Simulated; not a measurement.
# Angle-resolved view of trilayer GeS, part 2 of 3

Aim: the bands that angle-resolved photoemission would see on trilayer GeS, and the vacuum level.

DFT, PBEsol, plane-wave PAW, default files, scalar-relativistic.

So far, gap on the k-mesh (eV): step 2 (the crystal that the slab is cut from) 1.05.

## Step 3: Relaxation

System of this step: GeS. The cell holds 12 atoms: 6 Ge and 6 S. Its edges and angles: a = 3.646 Å, b = 4.299 Å, c = 28.162 Å, α = 90.0°, β = 90.0°, γ = 90.0°. It derives from GeS. How the cell was made: sheets cut from a layered crystal; 3 sheets. Regions: L1, 2 atoms (1 S and 1 Ge); L2, 2 atoms (1 Ge and 1 S); L3, 2 atoms (1 S and 1 Ge); mid, 2 atoms (1 S and 1 Ge); rest, 4 atoms (2 Ge and 2 S). Vacuum lies along c.

The cut or typed positions aren't at rest, and spectra shift with geometry, so the relaxation comes first. A dispersion term is on, which sets the spacing of the sheets.

File input.yaml:

```yaml
crystal:
  lattice:
    - [3.646, 0.0, 0.0]
    - [0.0, 4.299, 0.0]
    - [0.0, 0.0, 28.1620398]
  atoms:
    - { symbol: Ge, position: [0.75, 0.6277, 0.733684064] }
    - { symbol: S, position: [0.25, 0.9977, 0.723114503] }
    - { symbol: S, position: [0.75, 0.4977, 0.649053141] }
    - { symbol: Ge, position: [0.25, 0.1277, 0.63848358] }
    - { symbol: Ge, position: [0.75, 0.8723, 0.547600242] }
    - { symbol: S, position: [0.25, 0.5023, 0.537030681] }
    - { symbol: S, position: [0.75, 0.0023, 0.462969319] }
    - { symbol: Ge, position: [0.25, 0.3723, 0.452399758] }
    - { symbol: Ge, position: [0.75, 0.6277, 0.36151642] }
    - { symbol: S, position: [0.25, 0.9977, 0.350946859] }
    - { symbol: S, position: [0.75, 0.4977, 0.276885497] }
    - { symbol: Ge, position: [0.25, 0.1277, 0.266315936] }
kpoints:
  mp_grid: { grid: [6, 6, 1] }
scf:
  occupations: { method: fermi_dirac, width: 0.02 }
  n_extra_bands: 11
hamiltonian:
  xc: pbesol
  pseudopotentials: { kind: paw }
  dispersion: d3bj
output:
  forces: true
  write_potential: true
  volumetric_format: []
relax:
  f_tol: 0.03
  max_steps: 45
```

On the command line:

```
$ dft run input.yaml --threads 4 --pin off --max-ram 12288MiB --backend cpu --events-out ev --progress --plain --runs-dir out
```

Numbers of over 12 decimals in the logs are rounded to 6 here.

The program printed:

```text
[...]
Crystal: 12 atoms, lattice volume = 441.416 Å³
Basis set: ecut = 420 eV, 8617 PW (Γ), exchange–correlation on 50×60×384 points (8 copies of the dense FFT grid, shifted against one another)
Bands: 71, of which v1, the nominal top of the filled ones, is band 60 counted from 1 (59 counted from 0)
Symmetry: 4 space group operations
[...]
k-points: 16 of 36 (time reversal used)
[...]
SCF iter   1: F=—  HF=-30836.515373 eV  |F-HF|=—  |Δ(HF+E_count)|=         —  Δρ=3.93e-3  dr2=1.48e-1  ethr=1.77e-3  ⟨swp⟩=6.9  Hψ=4362  notcnv=0  defer=2
[...]
SCF iter   6: F=-30836.480398 eV  HF=-30836.480396 eV  |F-HF|=2.17e-6  |Δ(HF+E_count)|=   4.26e-6  Δρ=3.31e-5  dr2=4.47e-6  ethr=1.87e-8  ⟨swp⟩=10.1  Hψ=9557  notcnv=0
WARN: dispersion: an atom stands within reach of a switch of its C6 between two reference coordination numbers of its element: through that C6 alone, e_disp changes by 0.025 eV or more while the distances to its neighbours run over a stretch of 0.05 Å that contains this geometry (sites counted from 0 in the run's list of atoms or, in a supercell that it derives, in that cell's: here a list of 12) — site 3 (Ge): coordination number 3.471 (about 3.26 to 3.68 with every neighbour 0.05 Å farther or nearer), switch near 3.408 between the references 3.897 (weight 0.62) and 2.919 (weight 0.38), e_disp changing by some 0.03 eV; [rest of the remark cut]
SCF 1 converged in 6 iterations: F = -30836.480398 eV  dr2 = 4.47e-6
[...]
relax step   1: F+E_penalty+E_count = -30836.48039824 eV  Δ(F+E_penalty+E_count) = +0.000e0 eV  max|allowed force component| = 3.062e-1 eV/Å  Δτ_max = 0.0000 Å  (6 SCF iters, dr2 threshold 2.25e-5 eV, accepted)
[...]
iter 1 solved again at ethr=1.06e-4 eV; its pass at ethr=3.10e-3 eV (dr2=1.28e-1 eV) is discarded
[...]
SCF iter   7: F=-30836.512589 eV  HF=-30836.512590 eV  |F-HF|=2.56e-7  |Δ(HF+E_count)|=   1.50e-6  Δρ=1.18e-5  dr2=1.10e-6  ethr=4.88e-9  ⟨swp⟩=10.7  Hψ=9834  notcnv=0
[...]
SCF 2 converged in 7 iterations: F = -30836.512589 eV  dr2 = 1.10e-6
[...]
relax step   2: F+E_penalty+E_count = -30836.51258945 eV  Δ(F+E_penalty+E_count) = -3.219e-2 eV  max|allowed force component| = 1.036e-1 eV/Å  Δτ_max = 0.1943 Å  (7 SCF iters, dr2 threshold 5.86e-6 eV, accepted)
SCF iter   1: F=—  HF=-30836.527848 eV  |F-HF|=—  |Δ(HF+E_count)|=         —  Δρ=4.74e-3  dr2=5.94e-2  ethr=5.17e-4  ⟨swp⟩=5.0  Hψ=3227  notcnv=0  defer=79
[...]
SCF iter   8: F=-30836.517081 eV  HF=-30836.517081 eV  |F-HF|=8.04e-10  |Δ(HF+E_count)|=  8.37e-11  Δρ=2.41e-6  dr2=3.49e-8  ethr=8.33e-11  ⟨swp⟩=7.9  Hψ=8257  notcnv=0
SCF 3 converged in 8 iterations: F = -30836.517081 eV  dr2 = 3.49e-8
[...]
relax step   3: F+E_penalty+E_count = -30836.51708123 eV  Δ(F+E_penalty+E_count) = -4.492e-3 eV  max|allowed force component| = 1.199e-1 eV/Å  Δτ_max = 0.1083 Å  (8 SCF iters, accepted)
[...]
relax step   4: F+E_penalty+E_count = -30836.52340863 eV  Δ(F+E_penalty+E_count) = -6.327e-3 eV  max|allowed force component| = 4.164e-2 eV/Å  Δτ_max = 0.0386 Å  (6 SCF iters, dr2 threshold 1.65e-6 eV, accepted)
SCF iter   1: F=—  HF=-30836.524643 eV  |F-HF|=—  |Δ(HF+E_count)|=         —  Δρ=5.95e-4  dr2=1.72e-3  ethr=8.11e-6  ⟨swp⟩=4.0  Hψ=2746  notcnv=0  defer=83
[...]
SCF iter   7: F=-30836.524544 eV  HF=-30836.524544 eV  |F-HF|=6.02e-9  |Δ(HF+E_count)|=   1.42e-8  Δρ=1.23e-6  dr2=6.09e-9  ethr=8.33e-11  ⟨swp⟩=9.1  Hψ=7897  notcnv=0
SCF 5 converged in 7 iterations: F = -30836.524544 eV  dr2 = 6.09e-9
[...]
relax step   5: F+E_penalty+E_count = -30836.52454385 eV  Δ(F+E_penalty+E_count) = -1.135e-3 eV  max|allowed force component| = 1.159e-2 eV/Å  Δτ_max = 0.0152 Å  (7 SCF iters, accepted)
NSCF: frozen V_eff on 16 k-points
the band table was solved once a step of the walk had ended and its energy, with any forces and stress, was formed, with the checks that follow a solve (5552 applications of the Hamiltonian). They found nothing against the state; the energy, forces and stress were not computed again (output.eigenvalues in the input reference)
SCF converged after 7 iterations
Free energy (F): -30836.524544 eV
[...]
Internal energy: -30836.524544 eV  (E = F + TS)
E sigma→0 (E₀):  -30836.524544 eV
Fermi energy:    2.591296 eV
[...]
--- Forces (eV/Å), atoms counted from 1 ---
  atom   1  Ge    -0.00000000     0.00707970    -0.01042691
  atom   2  S      0.00000000    -0.00387195     0.00525614
  atom   3  S      0.00000000     0.00048394     0.01158689
  atom   4  Ge    -0.00000000    -0.00319771    -0.01103790
  atom   5  Ge     0.00000000     0.00100651    -0.00284429
  atom   6  S      0.00000000    -0.00149661    -0.00542282
  atom   7  S      0.00000000    -0.00149661     0.00542282
  atom   8  Ge     0.00000000     0.00100651     0.00284429
  atom   9  Ge    -0.00000000    -0.00319771     0.01103790
  atom  10  S      0.00000000     0.00048394    -0.01158689
  atom  11  S      0.00000000    -0.00387195    -0.00525614
  atom  12  Ge    -0.00000000     0.00707970     0.01042691
  max |Σ_I F_I| component: 7.78e-6 eV/Å
--- Band table (eV; the first three rows and the last of 16) ---
  k-point 0: bands = [... 56 lower, 0.7310, 1.1907, 1.6587, 1.9293, 3.4537, 4.2727, 4.4578, 4.4890, ... 7 higher]
  k-point 1: bands = [... 56 lower, 0.9248, 1.1472, 1.4890, 1.7941, 3.5633, 4.2809, 4.5393, 4.6440, ... 7 higher]
  k-point 2: bands = [... 56 lower, 1.4156, 1.5770, 1.7748, 1.9353, 3.5559, 3.8713, 4.0498, 4.1704, ... 7 higher]
  k-point 15: bands = [... 56 lower, 0.6004, 0.6004, 0.7311, 0.7311, 5.0545, 5.0545, 5.1434, 5.1434, ... 7 higher]
--- Relaxed structure (5 steps of the walk, 5 accepted, 0 SCFs on fresh bases) ---
  F+E_penalty+E_count = -30836.52454385 eV   max|allowed force component| = 1.159e-2 eV/Å
  atoms:
    - { symbol: Ge, position: [0.750000, 0.621831, 0.723958] }
    - { symbol: S, position: [0.250000, 0.998705, 0.715576] }
    - { symbol: S, position: [0.750000, 0.501675, 0.640813] }
    - { symbol: Ge, position: [0.250000, 0.126308, 0.631580] }
    - { symbol: Ge, position: [0.750000, 0.872953, 0.547607] }
    - { symbol: S, position: [0.250000, 0.503929, 0.536630] }
    - { symbol: S, position: [0.750000, 0.00392862, 0.463370] }
    - { symbol: Ge, position: [0.250000, 0.372953, 0.452393] }
    - { symbol: Ge, position: [0.750000, 0.626308, 0.368420] }
    - { symbol: S, position: [0.250000, 1.001675, 0.359187] }
    - { symbol: S, position: [0.750000, 0.498705, 0.284424] }
    - { symbol: Ge, position: [0.250000, 0.121831, 0.276042] }
```

Elapsed: 66 s, on 4 threads of Arm Neoverse V1, shared host; peak memory 1.1 GiB; 4.3 min of CPU time.

Step by step:

```tsv
step	energy less that of the first step (eV)	largest force component (eV/Å)
1	0.0000	0.3062
2	-0.0322	0.1036
3	-0.0367	0.1199
4	-0.0430	0.0416
5	-0.0441	0.0116
```

The run keeps the 4 symmetry operations that it works with, so distortions that break them were not tested.

The atoms that moved most (Å):

```tsv
atom	dx	dy	dz	length
Ge12	0.000	-0.025	0.274	0.275
Ge1	0.000	-0.025	-0.274	0.275
S10	0.000	0.017	0.232	0.233
S3	0.000	0.017	-0.232	0.233
S11	0.000	0.004	0.212	0.212
S2	0.000	0.004	-0.212	0.212
Ge4	0.000	-0.006	-0.194	0.195
Ge9	0.000	-0.006	0.194	0.195
```

A gap read on the k-mesh alone can miss the band edges.

This step gave:

* free energy: -30836.5245 eV
* Fermi energy: 2.591 eV
* symmetry operations: 4
* gap on the k-mesh: 1.305 eV
* ionisation potential, upper face: 4.966 eV
* upper vacuum level less the lowest empty level (Kohn–Sham affinity): 3.661 eV
* ionisation potential, lower face: 4.966 eV

The relaxation ends 3.7 meV an atom lower, with a largest force component of 0.012 eV/Å.

## Step 4: Layer-resolved bands, DOS and potential

The main run: bands along the zone's path, each state's share in the top and middle regions, the DOS and the planar potential.

File input.yaml:

```yaml
crystal:
  lattice:
    - [3.646, 0.0, 0.0]
    - [0.0, 4.299, 0.0]
    - [0.0, 0.0, 28.1620398]
  atoms:
    - { symbol: Ge, position: [0.75, 0.6218305009, 0.7239579679] }
    - { symbol: S, position: [0.25, 0.9987053955, 0.7155759831] }
    - { symbol: S, position: [0.75, 0.5016753367, 0.6408130119] }
    - { symbol: Ge, position: [0.25, 0.1263075951, 0.6315800225] }
    - { symbol: Ge, position: [0.75, 0.8729525566, 0.5476065767] }
    - { symbol: S, position: [0.25, 0.5039286153, 0.5366296931] }
    - { symbol: S, position: [0.75, 0.0039286153, 0.4633703069] }
    - { symbol: Ge, position: [0.25, 0.3729525566, 0.4523934233] }
    - { symbol: Ge, position: [0.75, 0.6263075951, 0.3684199775] }
    - { symbol: S, position: [0.25, 1.0016753367, 0.3591869881] }
    - { symbol: S, position: [0.75, 0.4987053955, 0.2844240169] }
    - { symbol: Ge, position: [0.25, 0.1218305009, 0.2760420321] }
kpoints:
  mp_grid: { grid: [8, 6, 1] }
scf:
  occupations: { method: fermi_dirac, width: 0.02 }
  n_extra_bands: 14
hamiltonian:
  xc: pbesol
  pseudopotentials: { kind: paw }
output:
  forces: true
  write_potential: true
  volumetric_format: []
  efg: { contact_densities: true }
  dos:
    projected: true
    de: 0.05
    e_range: [-30, 12]
    method: { smearing: { sigma: 0.12, scheme: gaussian } }
  eigenstates:
    kpoints:
      - [0.5, 0.0, 0.0]
      - [0.45, 0.0, 0.0]
      - [0.4, 0.0, 0.0]
      - [0.35, 0.0, 0.0]
      - [0.3, 0.0, 0.0]
      - [0.25, 0.0, 0.0]
      # [... 28 more points ...]
      - [0.5, 0.125, 0.0]
      - [0.5, 0.0625, 0.0]
    e_range: [-8.0, 6.0]
    unfold:
      supercell_matrix: [[1, 0, 0], [0, 1, 0], [0, 0, 1]]
      layers:
        axis: 3
        edges: [0.134007, 0.363804, 0.412237, 0.587763, 0.636195, 0.865992]
```

The program printed:

```text
[...]
Crystal: 12 atoms, lattice volume = 441.416 Å³
Basis set: ecut = 420 eV, 8617 PW (Γ), exchange–correlation on 50×60×384 points (8 copies of the dense FFT grid, shifted against one another)
Bands: 74, of which v1, the nominal top of the filled ones, is band 60 counted from 1 (59 counted from 0)
Symmetry: 4 space group operations
[...]
k-points: 20 of 48 (time reversal used)
[...]
SCF iter   1: F=—  HF=-30833.685572 eV  |F-HF|=—  |Δ(HF+E_count)|=         —  Δρ=3.82e-3  dr2=1.38e-1  ethr=1.77e-3  ⟨swp⟩=6.9  Hψ=6054  notcnv=0  defer=9
[...]
SCF iter   8: F=-30833.652819 eV  HF=-30833.652819 eV  |F-HF|=5.05e-8  |Δ(HF+E_count)|=   4.67e-7  Δρ=4.43e-6  dr2=7.88e-8  ethr=8.33e-11  ⟨swp⟩=15.4  Hψ=12791  notcnv=0
SCF 1 converged in 8 iterations: F = -30833.652819 eV  dr2 = 7.88e-8
[...]
SCF converged after 8 iterations
Free energy (F): -30833.652819 eV
[...]
Internal energy: -30833.652819 eV  (E = F + TS)
E sigma→0 (E₀):  -30833.652819 eV
Fermi energy:    2.626159 eV
[...]
--- Forces (eV/Å), atoms counted from 1 ---
  atom   1  Ge    -0.00000000     0.00237139     0.02458395
  atom   2  S      0.00000000     0.00021448     0.05538464
  atom   3  S      0.00000000     0.01947230     0.04432300
  atom   4  Ge    -0.00000000    -0.02713617    -0.01877969
  atom   5  Ge     0.00000000     0.02393335     0.05644615
  atom   6  S     -0.00000000    -0.01886337     0.00178794
  atom   7  S     -0.00000000    -0.01886337    -0.00178794
  atom   8  Ge     0.00000000     0.02393335    -0.05644615
  atom   9  Ge    -0.00000000    -0.02713617     0.01877969
  atom  10  S      0.00000000     0.01947230    -0.04432300
  atom  11  S      0.00000000     0.00021448    -0.05538464
  atom  12  Ge    -0.00000000     0.00237139    -0.02458395
  max |Σ_I F_I| component: 1.60e-5 eV/Å
[...]
atom   1  Ge V_zz =    -8.104057   η = 0.0845   by run symmetry: allowed
            electrostatic potential = -4314.572437 V   contact ρ = 209894.270972 e/Å³
  atom   2  S  V_zz =    -6.070508   η = 0.0526   by run symmetry: allowed
            electrostatic potential = -1627.525321 V   contact ρ = 19703.667179 e/Å³
  atom   3  S  V_zz =    -4.560365   η = 0.0847   by run symmetry: allowed
            electrostatic potential = -1627.364559 V   contact ρ = 19703.678366 e/Å³
  atom   4  Ge V_zz =    -7.830543   η = 0.1762   by run symmetry: allowed
            electrostatic potential = -4314.483784 V   contact ρ = 209892.471310 e/Å³
  atom   5  Ge V_zz =    -7.378055   η = 0.3208   by run symmetry: allowed
            electrostatic potential = -4314.481904 V   contact ρ = 209891.988195 e/Å³
  atom   6  S  V_zz =    -5.256901   η = 0.0399   by run symmetry: allowed
            electrostatic potential = -1627.424256 V   contact ρ = 19703.790239 e/Å³
  atom   7  S  V_zz =    -5.256901   η = 0.0399   by run symmetry: allowed
            electrostatic potential = -1627.424256 V   contact ρ = 19703.790239 e/Å³
  atom   8  Ge V_zz =    -7.378055   η = 0.3208   by run symmetry: allowed
            electrostatic potential = -4314.481904 V   contact ρ = 209891.988195 e/Å³
  atom   9  Ge V_zz =    -7.830543   η = 0.1762   by run symmetry: allowed
            electrostatic potential = -4314.483784 V   contact ρ = 209892.471310 e/Å³
  atom  10  S  V_zz =    -4.560365   η = 0.0847   by run symmetry: allowed
            electrostatic potential = -1627.364559 V   contact ρ = 19703.678366 e/Å³
  atom  11  S  V_zz =    -6.070508   η = 0.0526   by run symmetry: allowed
            electrostatic potential = -1627.525321 V   contact ρ = 19703.667179 e/Å³
  atom  12  Ge V_zz =    -8.104057   η = 0.0845   by run symmetry: allowed
            electrostatic potential = -4314.572437 V   contact ρ = 209894.270972 e/Å³
--- Band table (eV; the first three rows and the last of 20) ---
  k-point 0: bands = [... 56 lower, 0.7308, 1.1902, 1.6584, 1.9289, 3.4534, 4.2722, 4.4566, 4.4882, ... 10 higher]
  k-point 1: bands = [... 56 lower, 0.9245, 1.1470, 1.4886, 1.7937, 3.5628, 4.2802, 4.5384, 4.6428, ... 10 higher]
  k-point 2: bands = [... 56 lower, 1.4152, 1.5765, 1.7747, 1.9350, 3.5549, 3.8705, 4.0492, 4.1699, ... 10 higher]
  k-point 19: bands = [... 56 lower, 0.6002, 0.6002, 0.7307, 0.7307, 5.0539, 5.0539, 5.1428, 5.1428, ... 10 higher]
```

The job ended after 76 s (4 threads; peak memory 1.6 GiB).

Numbers from this step:

| Item | Value |
| --- | --- |
| free energy | -30833.6528 eV |
| Fermi energy | 2.626 eV |
| gap on the k-mesh | 1.373 eV |
| share of occupied states in no projected shell | 0.0038 of the occupied states in the window |
| ionisation potential, upper face | 4.967 eV |
| upper vacuum level less the lowest empty level (Kohn–Sham affinity) | 3.644 eV |
| ionisation potential, lower face | 4.967 eV |
| gap on the path | 1.323 eV |

A(k,E), total over k along the path and E. Zero: valence-band maximum.

Ten even steps from '_' (0.0 eV⁻¹) to '@' (10.4 eV⁻¹), each cell a mean:
```
..::--======++####++++++--++**++::..==++**==##----==--**@@%%==----..++--..
**++++====--::====++==++##%%++++**####::::++..__--==--..__..--..--..--==**
==========--::....::----::::--==++++==++++==----..____________--..++::--==
@@##++----::--....______....--==--::------______________________--::++##@@
::::----::..______......________..::..____________________________..==--::
__________________________________________________________________________
__________________________________________________________________________
__________::----------::::::::======--====..______________________________
______--++==::::::::::....--====..==++++**@@==--::______________....______
++****--::..........::::--::::::::::..______**--::------==--====--======++
++----::::::::::::------****====::::..::::____==------------------====++++
------====++******++****--::--##%%##%%--..----::------==::--------::==----
**++**++==::....__________::====**##==%%++--====--..____________--======**
====----==----==------==**++##++--::====%%--__..==::==______..==--==----==
++**++====++++++++++**==++++......::____::**==----::----------==--==++##++
------++**====++--------........__..------++++::__::==****##++--==****==--
____........::..__......::..____..__________****==--==--::--==++++--______
________::......::++**::........______________--++--====****====::________
____________..++==::::==::______________________::--==----::..____________
__________..==..______..----..____________________________________________
________..--..____________::::..__________________________________________
______::::..________________..::::________________________________________
```
Columns: k along the path (Å⁻¹) from 0 to 3.18; rows upwards: E (eV) from -7.01 to 3.44.

(Continued in part 3 of 3.)

[Logs are printed without paths, hosts, clocks, repeated set-up lines and the standing remarks that a program may print on its own settings, such as how far it seeks lower states.]

[Hosts, paths, dates, database ids (printed as entryN), source tags and the programs' standing remarks are cut or masked in the printed files.]

[Maps of the electrostatic potential energy from the program leave out the sawtooth potential of an applied field or a dipole correction, so their vacuum need not be flat; work functions include it.]
